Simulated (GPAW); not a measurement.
Consider CdO (Monteponite, Fm-3m).

```xyz
2
Lattice="0.0000 2.3495 2.3495 2.3495 0.0000 2.3495 2.3495 2.3495 0.0000" Properties=species:S:1:pos:R:3 pbc="T T T"
Cd    0.0000    0.0000    0.0000
O     2.3495    2.3495    2.3495
```

Absorber: atom 2, with 6 Cd at 2.35 Å (octahedral, site symmetry m-3m). Method: GPAW, revPBE, excited-electron core hole (neutral cell), 16-atom cell with 6.6 Å between holes, 6×6×6 k points, dipole transitions, Gaussian full width 0.9 eV up to 4 eV, rising linearly to 3.5 eV at 25 eV.

What does the O K edge look like?

Main maxima up to 24 eV above the zero (height): 2.2 eV (2.55), 4.6 eV (2.46), 6.1 eV (1.85), 10.1 eV (1.04) and 22.3 eV (2.27). A K edge sees empty p states on the absorber. The total-energy difference is 537.96 eV. One term is added: -8.91 eV, since the hole is spin-paired here and a spin-polarised one costs that much less in the free atom (computed apart). The photon energy is then 529.05 eV. The functional leaves an error of a few eV in such absolute values.

The O K spectrum (energy from the lowest empty level; intensity scaled to a mean of 1 over the first 20 eV):

| E (eV) | intensity |
| --- | --- |
| -2.0 | 0.00 |
| -1.5 | 0.00 |
| -1.0 | 0.00 |
| -0.5 | 0.07 |
| 0.0 | 0.34 |
| 0.5 | 0.80 |
| 1.0 | 1.15 |
| 1.5 | 1.72 |
| 2.0 | 2.48 |
| 2.5 | 2.27 |
| 3.0 | 1.57 |
| 3.5 | 1.70 |
| 4.0 | 1.94 |
| 4.5 | 2.45 |
| 5.0 | 2.11 |
| 5.5 | 1.79 |
| 6.0 | 1.84 |
| 6.5 | 1.75 |
| 7.0 | 1.42 |
| 7.5 | 1.00 |
| 8.0 | 0.69 |
| 8.5 | 0.57 |
| 9.0 | 0.67 |
| 9.5 | 0.89 |
| 10.0 | 1.04 |
| 10.5 | 0.95 |
| 11.0 | 0.72 |
| 11.5 | 0.51 |
| 12.0 | 0.39 |
| 12.5 | 0.34 |
| 13.0 | 0.32 |
| 13.5 | 0.32 |
| 14.0 | 0.31 |
| 14.5 | 0.30 |
| 15.0 | 0.29 |
| 15.5 | 0.28 |
| 16.0 | 0.30 |
| 16.5 | 0.34 |
| 17.0 | 0.40 |
| 17.5 | 0.48 |
| 18.0 | 0.57 |
| 18.5 | 0.68 |
| 19.0 | 0.82 |
| 19.5 | 1.01 |
| 20.0 | 1.25 |
| 20.5 | 1.54 |
| 21.0 | 1.83 |
| 21.5 | 2.08 |
| 22.0 | 2.24 |
| 22.5 | 2.27 |
| 23.0 | 2.16 |
| 23.5 | 1.95 |
| 24.0 | 1.68 |
| 24.5 | 1.41 |
| 25.0 | 1.16 |
| 25.5 | 0.96 |
| 26.0 | 0.80 |
| 26.5 | 0.67 |
| 27.0 | 0.59 |
| 27.5 | 0.54 |
| 28.0 | 0.53 |
| 28.5 | 0.58 |
| 29.0 | 0.67 |
| 29.5 | 0.79 |
| 30.0 | 0.92 |
| 30.5 | 1.05 |
| 31.0 | 1.16 |

The unit cell's mesh shows no gap over 0.35 eV. That is right for a metallic compound; for a small-gap or correlated insulator it would be the fault of the functional or of the assumed magnetic order, and the hole would be screened too well. Lifetime broadening is put in by hand, and intensities beyond about 20 eV depend on it and on the partial waves. The structure is a published determination, not relaxed.

What the underlying runs cost (GPAW, revPBE, CdO, cutoff 500 eV), all on 4 MPI ranks of Arm Neoverse V2, shared host:

| run | atoms | k-mesh | spectrum's k-mesh | empty bands | core hole | wall time |
| --- | --- | --- | --- | --- | --- | --- |
| SCF | 2 | 9×9×9 | – | – | – | 3.8 s |
| core-level spectrum | 16 | 5×5×5 | 6×6×6 | 126 | XCH | 3 min |

[Banner, clock and machine lines of the logs are left out without a mark of their own.]

[Logs are printed without paths, hosts, clocks, repeated set-up lines and the standing remarks that a program may print on its own settings, such as how far it seeks lower states.]

[Hosts, paths, dates, database ids (printed as entryN), source tags and the programs' standing remarks are cut or masked in the printed files.]

[Lists of maxima count a maximum above −3 eV only where it reaches 4 % of the highest in the window and stands out from its surroundings by 2 % of it (1.5 % where it reaches 55 %); shoulders and weaker maxima are passed over, and of the rest the first, up to two pre-edge ones and the few strongest are named.]
